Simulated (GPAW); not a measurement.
An input for GPAW 26.7.0 (ZrSe3 (P2_1/m)):

```python
import json
import numpy as np
from gpaw.mpi import world
from ase import Atoms
from gpaw import GPAW, PW, FermiDirac

atoms = Atoms(['Zr', 'Zr', 'Se', 'Se', 'Se', 'Se', 'Se', 'Se'],
    cell=[[5.4109000000, 0.0000000000, 0.0000000000],
      [0.0000000000, 3.7488000000, 0.0000000000],
      [-1.2294209091, 0.0000000000, 9.3636349901]],
    scaled_positions=[[0.2850000000, 0.2500000000, 0.6560000000],
      [0.7150000000, 0.7500000000, 0.3440000000],
      [0.7620000000, 0.2500000000, 0.5540000000],
      [0.2380000000, 0.7500000000, 0.4460000000],
      [0.4560000000, 0.2500000000, 0.1740000000],
      [0.5440000000, 0.7500000000, 0.8260000000],
      [0.8880000000, 0.2500000000, 0.1690000000],
      [0.1120000000, 0.7500000000, 0.8310000000]],
    pbc=(True, True, True))
calc = GPAW(mode=PW(450),
    xc='LDA',
    kpts={'size': (4, 6, 4), 'gamma': True},
    occupations=FermiDirac(0.001),
    nbands=-10,
    convergence={'density': 1e-6, 'bands': -3},
    maxiter=100,
    txt='gs.txt')
atoms.calc = calc
res = {'energy': atoms.get_potential_energy(), 'forces': atoms.get_forces(), 'stress': atoms.get_stress()}
kpts = calc.get_ibz_k_points()
res['kpts'] = kpts
res['eigenvalues'] = [calc.get_eigenvalues(kpt=k) for k in range(len(kpts))]
res['n_electrons'] = calc.get_number_of_electrons()
calc.write('gs.gpw')

if world.rank == 0:
    with open('result.json', 'w') as f:
        json.dump(res, f, default=lambda x: x.tolist())
```

```sh
mpirun -n 8 gpaw python run.py
```

**Question.** How long will it take on 8 MPI ranks of Arm Neoverse V1, shared host, and how much memory?

It took 83 s; on shared hardware allow 41 s to 2.8 min. Peak host memory was 1.7 GiB.

[Paths, hosts, dates, memory and timing lines, banners, echoed tables and standing remarks are left out of the program output.]

[Logs are printed without paths, hosts, clocks, repeated set-up lines and the standing remarks that a program may print on its own settings, such as how far it seeks lower states.]

[Runs of the session that timed out or met a known fault of the program may be left out.]

[Hosts, paths, dates, database ids (printed as entryN), source tags and the programs' standing remarks are cut or masked in the printed files.]
